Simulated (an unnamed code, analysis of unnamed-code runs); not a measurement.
# Reproducing a measured optical absorption band: F centre in BaF2

How near does this set-up come to the measured optical absorption band? Subject: F centre in BaF2. Set-up: PBE, 96-site cell, measured lattice, 420 eV, k: the zone centre alone. The model is a cell of 96 host atoms with 1 F taken out. The excitation energy is a difference of total energies with one electron moved up within one spin channel. The measured lattice removes the functional's error in the volume.

**The experiment.** Vertical absorption energy: 2.03 eV, by optical absorption (quoted in “Electron-hole and exciton processes in CaF2, SrF2, and BaF2 crystals (Review)”, 2024, P.A. Rodnyi, quoting earlier work (2008)). The calculation is set beside it at the end.

Method: plane-wave PAW DFT, PBE; relaxation of all atoms of a defect supercell, in the unnamed code.

## 1. Starting point

The cell holds 95 atoms: 32 Ba and 63 F. Its edges and angles: a = 12.400 Å, b = 12.400 Å, c = 12.400 Å, α = 90.0°, β = 90.0°, γ = 90.0°. It derives from BaF2 (space group Fm-3m). Nearest the centre at fractional (0.375, 0.375, 0.375): Ba84 at 2.68 Å, Ba15 at 2.68 Å, Ba49 at 2.68 Å, Ba26 at 2.68 Å, F53 at 3.10 Å, F30 at 3.10 Å, F19 at 3.10 Å, F6 at 3.10 Å.

The host's primitive cell comes from a first run (plane-wave PAW DFT, PBE; relaxation of the host's atoms at the measured cell): vectors of 4.384, 4.384 and 4.384 Å. That is 19.86 Å³ an atom. The supercell is built on it.

## 2. Relaxation, charge 0

Every later number rests on the structure around the defect, so the atoms are relaxed at the host's lattice first.

relax/input.yaml reads:

```yaml
relax:
  f_tol: 0.02
  max_steps: 80
  escape_saddle: false
crystal:
  lattice:
    - [12.4002, 0.0, 0.0]
    - [0.0, 12.4002, 0.0]
    - [0.0, 0.0, 12.4002]
  atoms:
    - { symbol: Ba, position: [0.0, 0.0, 0.0] }
    - { symbol: Ba, position: [0.0, 0.25, 0.25] }
    - { symbol: Ba, position: [0.25, 0.0, 0.25] }
    - { symbol: Ba, position: [0.25, 0.25, 0.0] }
    - { symbol: F, position: [0.125, 0.125, 0.125] }
    - { symbol: F, position: [0.125, 0.375, 0.375] }
    - { symbol: F, position: [0.375, 0.125, 0.375] }
    - { symbol: F, position: [0.375, 0.375, 0.125] }
    - { symbol: F, position: [0.125, 0.125, 0.375] }
    - { symbol: F, position: [0.125, 0.375, 0.125] }
    - { symbol: F, position: [0.375, 0.125, 0.125] }
[... 3 atom lines left out ...]
    - { symbol: Ba, position: [0.25, 0.25, 0.5] }
    - { symbol: F, position: [0.125, 0.125, 0.625] }
[... 2 atom lines left out ...]
    - { symbol: F, position: [0.375, 0.375, 0.625] }
[... 1 atom line left out ...]
    - { symbol: F, position: [0.125, 0.375, 0.625] }
    - { symbol: F, position: [0.375, 0.125, 0.625] }
    - { symbol: F, position: [0.375, 0.375, 0.875] }
[... 2 atom lines left out ...]
    - { symbol: Ba, position: [0.25, 0.5, 0.25] }
[... 1 atom line left out ...]
    - { symbol: F, position: [0.125, 0.625, 0.125] }
[... 1 atom line left out ...]
    - { symbol: F, position: [0.375, 0.625, 0.375] }
[... 1 atom line left out ...]
    - { symbol: F, position: [0.125, 0.625, 0.375] }
[... 1 atom line left out ...]
    - { symbol: F, position: [0.375, 0.625, 0.125] }
    - { symbol: F, position: [0.375, 0.875, 0.375] }
    - { symbol: Ba, position: [0.0, 0.5, 0.5] }
[... 1 atom line left out ...]
    - { symbol: Ba, position: [0.25, 0.5, 0.75] }
    - { symbol: Ba, position: [0.25, 0.75, 0.5] }
    - { symbol: F, position: [0.125, 0.625, 0.625] }
[... 5 atom lines left out ...]
    - { symbol: F, position: [0.375, 0.625, 0.625] }
[... 2 atom lines left out ...]
    - { symbol: Ba, position: [0.5, 0.25, 0.25] }
[... 2 atom lines left out ...]
    - { symbol: F, position: [0.625, 0.125, 0.125] }
    - { symbol: F, position: [0.625, 0.375, 0.375] }
[... 2 atom lines left out ...]
    - { symbol: F, position: [0.625, 0.125, 0.375] }
    - { symbol: F, position: [0.625, 0.375, 0.125] }
[... 1 atom line left out ...]
    - { symbol: F, position: [0.875, 0.375, 0.375] }
    - { symbol: Ba, position: [0.5, 0.0, 0.5] }
    - { symbol: Ba, position: [0.5, 0.25, 0.75] }
[... 1 atom line left out ...]
    - { symbol: Ba, position: [0.75, 0.25, 0.5] }
    - { symbol: F, position: [0.625, 0.125, 0.625] }
[... 4 atom lines left out ...]
    - { symbol: F, position: [0.625, 0.375, 0.625] }
[... 2 atom lines left out ...]
    - { symbol: Ba, position: [0.5, 0.5, 0.0] }
    - { symbol: Ba, position: [0.5, 0.75, 0.25] }
    - { symbol: Ba, position: [0.75, 0.5, 0.25] }
[... 1 atom line left out ...]
    - { symbol: F, position: [0.625, 0.625, 0.125] }
[... 3 atom lines left out ...]
    - { symbol: F, position: [0.625, 0.625, 0.375] }
[... 3 atom lines left out ...]
    - { symbol: Ba, position: [0.5, 0.5, 0.5] }
[... 3 atom lines left out ...]
    - { symbol: F, position: [0.625, 0.625, 0.625] }
[... 6 atom lines left out ...]
    - { symbol: F, position: [0.875, 0.875, 0.875] }
basis:
  ecutwfc: 420
  xc_grid: 2
hamiltonian:
  xc: pbe
kpoints:
  mp_grid: { grid: [1, 1, 1] }
magnetization:
  spin_polarized: true
  initial_magnetization: 1
  spin_locking: { lock_magnetization: hard }
scf:
  occupations: { method: fermi_dirac, width: 0.01 }
  max_iter: 120
output:
  forces: true
checkpoint:
  write: "../relax.run"
  compress: false
  write_wavefunctions: true
  write_every: 100000
```

On the command line:

```sh
> dft run input.yaml --threads 2 --pin off --max-ram 4710MiB --backend cpu --events-out ev --progress --plain --runs-dir out
```

Numbers of over 12 decimals in the logs are rounded to 6 here.

Log:

```text
[... repeated set-up lines and file paths are left out, and long positions are rounded to six places ...]
Engine: dft, x86_64-unknown-linux-gnu
Pseudopotentials: kind: paw
Pseudopotential: Ba, paw, valence charge 10, recommended cutoff 420 eV (normal), Ba.paw
Pseudopotential: F, paw, valence charge 7, recommended cutoff 420 eV (normal), F.paw
Functional definition: PBE
  parameter kappa = 0.804
  parameter beta = 0.066725
  exchange = pbe_x(kappa = kappa, mu = beta*pi^2/3)
  correlation = pbe_c(beta = beta)
Crystal: 95 atoms, lattice volume = 1906.716 Å³
Basis set: ecut = 420 eV, 37385 PW (Γ), exchange–correlation on 180×180×180 points (8 copies of the dense FFT grid, shifted against one another)
Bands: 476, of which v1, the nominal top of the filled ones, is band 381 counted from 1 (380 counted from 0)
Symmetry: 24 space group operations
Space group: P-43m (ITA 215), of the structure as read, at distance tolerance 1.2e-4 Å
Magnetic group: BNS 215.70 (UNI 1572), of the structure as read, at distance tolerance 1.2e-4 Å
k-points: 1
Non-local potential: Ba, projectors of the file, l = 0: 3, l = 1: 2, l = 2: 2, l = 3: 2
Non-local potential: F, projectors of the file, l = 0: 2, l = 1: 2, l = 2: 1
PAW form: soft (Blöchl's): semilocal exchange-correlation on the pseudo side does not see the compensation charge
PAW one-centre angular grid: Ba, 194 points (default); XC on 64 Gauss nodes
PAW one-centre angular grid: F, 110 points (default); XC on 64 Gauss nodes
Initial density: superposition of atomic densities (chi_scale 0.1, normalization cell, long waves kept (reshape's long-wave potential 0.37 eV rms))
Starting moments: Σ|m| = 1 μB on 95 of 95 sites
Initial wavefunctions: pseudopotential atomic-orbital guess
Functional: x = pbe(κ = 0.804, μ = 0.219515), c = pbe(β = 0.066725)
SCF iter   1: F=—  HF=-241598.816613 eV  |F-HF|=—  |Δ(HF+E_count)|=         —  Δρ=7.25e-2 (↑7.25e-2 ↓7.17e-2)  dr2=3.62e2  dr2_m=5.44e-2  M=1.000 μB ∫|m|=1.097 μB  β_m=0.30  ethr=3.10e-3  ⟨swp⟩=9.0  Hψ=5422  notcnv=0  defer=128
preconditioner: auto → Resta (q_TF=auto, 2.341 Å⁻¹)  ε∞=3.9  [insulator: Δε(μ)=1.309 eV  Ē_g=13.194 eV  σ=0.010 eV  W_gap=1.00  n_scr=436 (ndim 8)  ℏωp=22.5 eV  f_vac=0.000  D(μ)=0.00/eV (n_scr^D=0)  ε∞_Penn≈3.9]
spin=Collinear: Resta preconditioning applied to the charge; magnetization (m = ρ↑ − ρ↓) channel mixes plain (no charge-response kernel on spin).
SCF iter   2: F=—  HF=-241520.587727 eV  |F-HF|=—  |Δ(HF+E_count)|=    7.82e1  Δρ=1.79e-2 (↑1.79e-2 ↓1.75e-2)  dr2=4.78e1  dr2_m=3.31e-2  M=1.000 μB ∫|m|=1.065 μB  β_m=0.35  ethr=3.10e-3  ⟨swp⟩=3.0  Hψ=2184  notcnv=0  defer=182
SCF iter   3: F=—  HF=-241509.683515 eV  |F-HF|=—  |Δ(HF+E_count)|=    1.09e1  Δρ=1.01e-2 (↑1.01e-2 ↓1.01e-2)  dr2=1.77e1  dr2_m=1.11e-2  M=1.000 μB ∫|m|=1.120 μB  β_m=0.67  ethr=3.10e-3  ⟨swp⟩=3.5  Hψ=1341  notcnv=0  defer=182
SCF iter   4: F=—  HF=-241504.495811 eV  |F-HF|=—  |Δ(HF+E_count)|=    5.19e0  Δρ=3.37e-3 (↑3.27e-3 ↓3.37e-3)  dr2=8.90e-1  dr2_m=9.11e-4  M=1.000 μB ∫|m|=1.071 μB  β_m=0.84  ethr=2.33e-3  ⟨swp⟩=4.5  Hψ=1885  notcnv=0  defer=182
SCF iter   5: F=—  HF=-241504.875385 eV  |F-HF|=—  |Δ(HF+E_count)|=   3.80e-1  Δρ=2.76e-3 (↑2.76e-3 ↓2.71e-3)  dr2=3.85e-1  dr2_m=7.70e-5  M=1.000 μB ∫|m|=1.019 μB  β_m=0.72  ethr=1.17e-4  ⟨swp⟩=4.5  Hψ=1634  notcnv=0  defer=182
SCF iter   6: F=—  HF=-241504.879580 eV  |F-HF|=—  |Δ(HF+E_count)|=   4.19e-3  Δρ=5.69e-4 (↑5.69e-4 ↓5.49e-4)  dr2=2.91e-2  dr2_m=1.63e-5  M=1.000 μB ∫|m|=1.013 μB  β_m=0.80  ethr=5.05e-5  ⟨swp⟩=3.0  Hψ=1648  notcnv=0  defer=182
SCF iter   7: F=—  HF=-241504.932202 eV  |F-HF|=—  |Δ(HF+E_count)|=   5.26e-2  Δρ=1.44e-4 (↑1.44e-4 ↓1.41e-4)  dr2=2.06e-3  dr2_m=1.68e-6  M=1.000 μB ∫|m|=1.012 μB  β_m=0.90  ethr=3.82e-6  ⟨swp⟩=4.0  Hψ=1365  notcnv=0  defer=182
SCF iter   8: F=—  HF=-241504.944653 eV  |F-HF|=—  |Δ(HF+E_count)|=   1.25e-2  Δρ=9.41e-5 (↑9.41e-5 ↓9.34e-5)  dr2=4.10e-4  dr2_m=2.35e-7  M=1.000 μB ∫|m|=1.011 μB  β_m=0.80  ethr=2.71e-7  ⟨swp⟩=3.5  Hψ=1654  notcnv=0  defer=182
SCF iter   9: F=—  HF=-241504.944870 eV  |F-HF|=—  |Δ(HF+E_count)|=   2.17e-4  Δρ=3.58e-5 (↑3.58e-5 ↓3.57e-5)  dr2=6.57e-5  dr2_m=8.99e-8  M=1.000 μB ∫|m|=1.011 μB  β_m=0.76  ethr=5.38e-8  ⟨swp⟩=2.0  Hψ=1472  notcnv=0  defer=182
SCF iter  10: F=-241504.944954 eV  HF=-241504.944948 eV  |F-HF|=6.22e-6  |Δ(HF+E_count)|=   7.75e-5  Δρ=8.58e-6 (↑8.58e-6 ↓8.31e-6)  dr2=5.34e-6  dr2_m=8.96e-9  M=1.000 μB ∫|m|=1.011 μB  ethr=1.31e-9  ⟨swp⟩=2.0  Hψ=3108  notcnv=0
SCF 1 converged in 10 iterations: F = -241504.944954 eV  dr2 = 5.34e-6
  greatest PAW one-centre occupation: 0.956 electrons in one spin orbital (limit 2), on the Ba atom at site 83 (counted from 0), in its partial waves of l = 0
relax step   1: F+E_penalty+E_count = -241504.94495377 eV  Δ(F+E_penalty+E_count) = +0.000e0 eV  max|allowed force component| = 1.240e-1 eV/Å  Δτ_max = 0.0000 Å  (10 SCF iters, dr2 threshold 1.00e-5 eV, accepted)
[... the SCF cycles and remarks between the steps are left out from here to the last step ...]
relax step   2: F+E_penalty+E_count = -241504.67472952 eV  Δ(F+E_penalty+E_count) = +2.702e-1 eV  max|allowed force component| = 4.565e-1 eV/Å  Δτ_max = 0.1890 Å  (9 SCF iters, dr2 threshold 9.61e-7 eV, rejected (line search))
relax step   3: F+E_penalty+E_count = -241504.96351518 eV  Δ(F+E_penalty+E_count) = -1.856e-2 eV  max|allowed force component| = 2.089e-2 eV/Å  Δτ_max = 0.0421 Å  (10 SCF iters, accepted)
SCF iter   1: F=—  HF=-241504.960589 eV  |F-HF|=—  |Δ(HF+E_count)|=         —  Δρ=9.27e-5 (↑9.27e-5 ↓9.20e-5)  dr2=1.10e-3  dr2_m=4.82e-6  M=1.000 μB ∫|m|=1.011 μB  β_m=0.30  ethr=1.45e-6  ⟨swp⟩=6.0  Hψ=2441  notcnv=0  defer=182
SCF iter   2: F=—  HF=-241504.960377 eV  |F-HF|=—  |Δ(HF+E_count)|=   2.12e-4  Δρ=6.19e-5 (↑6.19e-5 ↓6.13e-5)  dr2=5.31e-4  dr2_m=2.06e-6  M=1.000 μB ∫|m|=1.011 μB  β_m=0.62  ethr=1.45e-7  ⟨swp⟩=2.0  Hψ=1651  notcnv=0  defer=182
SCF iter   3: F=—  HF=-241504.960198 eV  |F-HF|=—  |Δ(HF+E_count)|=   1.79e-4  Δρ=1.21e-5 (↑1.12e-5 ↓1.21e-5)  dr2=1.09e-5  dr2_m=4.11e-8  M=1.000 μB ∫|m|=1.011 μB  β_m=0.66  ethr=6.97e-8  ⟨swp⟩=2.5  Hψ=1344  notcnv=0  defer=182
SCF iter   4: F=—  HF=-241504.964009 eV  |F-HF|=—  |Δ(HF+E_count)|=   3.81e-3  Δρ=6.87e-6 (↑6.68e-6 ↓6.87e-6)  dr2=2.78e-6  dr2_m=1.56e-8  M=1.000 μB ∫|m|=1.011 μB  β_m=0.66  ethr=1.44e-9  ⟨swp⟩=2.5  Hψ=1521  notcnv=0  defer=182
SCF iter   5: F=—  HF=-241504.964007 eV  |F-HF|=—  |Δ(HF+E_count)|=   1.92e-6  Δρ=1.22e-6 (↑1.12e-6 ↓1.22e-6)  dr2=1.34e-7  dr2_m=1.85e-9  M=1.000 μB ∫|m|=1.011 μB  β_m=0.74  ethr=3.65e-10  ⟨swp⟩=2.5  Hψ=1520  notcnv=0  defer=182
SCF iter   6: F=-241504.964007 eV  HF=-241504.964007 eV  |F-HF|=1.08e-8  |Δ(HF+E_count)|=   1.38e-8  Δρ=4.84e-7 (↑4.84e-7 ↓4.38e-7)  dr2=2.15e-8  dr2_m=1.25e-10  M=1.000 μB ∫|m|=1.011 μB  ethr=1.31e-11  ⟨swp⟩=3.5  Hψ=2480  notcnv=0
SCF 4 converged in 6 iterations: F = -241504.964007 eV  dr2 = 2.15e-8
relax step   4: F+E_penalty+E_count = -241504.96400674 eV  Δ(F+E_penalty+E_count) = -4.916e-4 eV  max|allowed force component| = 2.314e-3 eV/Å  Δτ_max = 0.0049 Å  (6 SCF iters, accepted)
NSCF: frozen V_eff on 1 k-points
the band table was solved once a step of the walk had ended and its energy, with any forces and stress, was formed, with the checks that follow a solve (3635 applications of the Hamiltonian). They found nothing against the state; [...]
SCF converged after 6 iterations
Stability checked in part: among states of this total moment the steps that led to this state did not find it unstable. No probe was made; neither looks for a lower state of another moment (fixed_total_moment; see scf.lower_state_search)
Magnetization: 1.0000 μB (381.0000 up, 380.0000 down)
Absolute magnetization: 1.0127 μB (∫|ρ↑−ρ↓|, with the PAW one-centre terms)
Spin contamination: 0.0004 ħ² per cell (⟨S²⟩ above its minimum at these occupations)
Per-site moments (μB) at R_I (Å): [(5.857401274112356e-5, 1.106937), (0.000296004, 1.106963), (0.000296004, 1.106963), [... 92 left out ...]
Free energy (F): -241504.964007 eV
Harris-Foulkes:  -241504.964007 eV  (|F-HF|=1.08e-8)
Internal energy: -241504.964007 eV  (E = F + TS)
E sigma→0 (E₀):  -241504.964007 eV
Fermi energy:    9.115570 (↑ 9.383370, ↓ 6.324205) eV
--- Per-component energies (eV) ---
  E_band       = -3258.171983
  E_kinetic    = 18474.144483
  E_local      = -49508.643434  (includes V_loc(G=0)·N_el)
  E_nonlocal   = 6440.255148
  E_hartree    = 18756.312662
  E_xc         = -10482.597246
  E_vxc        = -10879.324619  (∫ρ·V_xc dr)
  E_paw        = -179850.881348  (= ΣΔE_a)
  E_vpaw       = -5297.359137  (= ΣTr[D̂ρ^β])
  E_aug_tail   = 0.130315  (compensation charges beyond the density's cutoff)
  E_ewald      = -45333.684586
  E_smearing   = -0.000000  (= −TS)
  E_closure    = -0.000000  (closes the sum)
  Σ components = -241504.964007   (vs F -241504.964007, Δ=0.00e0)
--- Forces (eV/Å), atoms counted from 1 ---
  atom   1  Ba    -0.00014824    -0.00014824    -0.00014824
  atom   2  Ba    -0.00134824    -0.00100648    -0.00100648
  [... 3 atoms left out ...]
  atom   6  F      0.00000592    -0.00000000     0.00000000
  atom   7  F      0.00000000     0.00000592    -0.00000000
  atom   8  F      0.00000000    -0.00000000     0.00000592
  [... 6 atoms left out ...]
  atom  15  Ba     0.00230005     0.00230005    -0.00230005
  [... 3 atoms left out ...]
  atom  19  F      0.00000000    -0.00000000    -0.00000592
  [... 6 atoms left out ...]
  atom  26  Ba     0.00230005    -0.00230005     0.00230005
  [... 3 atoms left out ...]
  atom  30  F      0.00000000    -0.00000592    -0.00000000
  [... 18 atoms left out ...]
  atom  49  Ba    -0.00230005     0.00230005     0.00230005
  [... 3 atoms left out ...]
  atom  53  F     -0.00000592    -0.00000000     0.00000000
  [... 30 atoms left out ...]
  atom  84  Ba    -0.00230005    -0.00230005    -0.00230005
  [... 11 atoms left out ...]
  max |Σ_I F_I| component: 3.85e-18 eV/Å
--- Band table (eV) ---
  k-point 0 ↑: bands = ["-19.8907", "-19.7575", "-19.7575", "-19.7575", [... 468 left out ...] "13.0235", "13.0235", "13.0235", "13.0296"]
  k-point 0 ↓: bands = ["-19.8868", "-19.7503", "-19.7503", "-19.7503", [... 468 left out ...] "13.0300", "13.0360", "13.0360", "13.0360"]
--- Relaxed structure (4 steps of the walk, 3 accepted, 0 SCFs on fresh bases) ---
  F+E_penalty+E_count = -241504.96400674 eV   max|allowed force component| = 2.314e-3 eV/Å
  atoms:
    - { symbol: Ba, position: [2.6813750268679255e-5, 2.681375026867926e-5, 2.6813750268679244e-5] }
    - { symbol: Ba, position: [0.000263, 0.250061, 0.250061] }
    [... 3 atoms left out ...]
    - { symbol: F, position: [0.126338, 0.375000, 0.375000] }
    - { symbol: F, position: [0.375000, 0.126338, 0.375000] }
    - { symbol: F, position: [0.375000, 0.375000, 0.126338] }
    [... 6 atoms left out ...]
    - { symbol: Ba, position: [0.248265, 0.248265, 0.501735] }
    [... 3 atoms left out ...]
    - { symbol: F, position: [0.375000, 0.375000, 0.623662] }
    [... 6 atoms left out ...]
    - { symbol: Ba, position: [0.248265, 0.501735, 0.248265] }
    [... 3 atoms left out ...]
    - { symbol: F, position: [0.375000, 0.623662, 0.375000] }
    [... 18 atoms left out ...]
    - { symbol: Ba, position: [0.501735, 0.248265, 0.248265] }
    [... 3 atoms left out ...]
    - { symbol: F, position: [0.623662, 0.375000, 0.375000] }
    [... 30 atoms left out ...]
    - { symbol: Ba, position: [0.501735, 0.501735, 0.501735] }
    [... 11 atoms left out ...]
```

The job ended after 4.5 min (2 threads of Intel Xeon Platinum 8375C at 2.90GHz (Ice Lake), shared host; peak memory 3.3 GiB).

The steps of the relaxation:

```
step  energy less that of the first step (eV)  largest force component (eV/Å)
   1                                   0.0000                          0.1240
   2                                   0.2702                          0.4565
   3                                  -0.0186                          0.0209
   4                                  -0.0191                          0.0023
```

Relaxation step 2 was tried and not accepted.

The run keeps the 24 symmetry operations that it works with, so distortions that break them were not tested.

The atoms that moved most (Å):

| atom | dx | dy | dz | length |
| --- | --- | --- | --- | --- |
| Ba15 | -0.022 | -0.022 | 0.022 | 0.037 |
| Ba26 | -0.022 | 0.022 | -0.022 | 0.037 |
| Ba49 | 0.022 | -0.022 | -0.022 | 0.037 |
| Ba84 | 0.022 | 0.022 | 0.022 | 0.037 |
| F88 | 0.013 | 0.013 | 0.013 | 0.023 |
| F16 | -0.013 | -0.013 | 0.013 | 0.023 |
| F52 | 0.013 | -0.013 | -0.013 | 0.023 |
| F28 | -0.013 | 0.013 | -0.013 | 0.023 |

The atoms nearest to the centre after the run:

```csv
atom,distance (Å)
Ba84,2.722
Ba15,2.722
Ba49,2.722
Ba26,2.722
F53,3.083
F30,3.083
F19,3.083
F6,3.083
F8,3.083
F7,3.083
```

Numbers from this step:

* free energy: -241504.9640 eV
* total moment: 1 μB
* integral of the absolute spin density: 1.013 μB
* spin contamination: 4.00e-4

The relaxation ends 0.2 meV an atom lower, with a largest force component of 0.0023 eV/Å.

(Continued in part 2 of 2.)

[Logs are printed without paths, hosts, clocks, repeated set-up lines and the standing remarks that a program may print on its own settings, such as how far it seeks lower states.]

[Hosts, paths, dates, database ids (printed as entryN), source tags and the programs' standing remarks are cut or masked in the printed files.]

[For some hosts the program warned that the k-mesh of the response run may be too coarse for force constants and the static dielectric constant; such warnings are not shown here.]
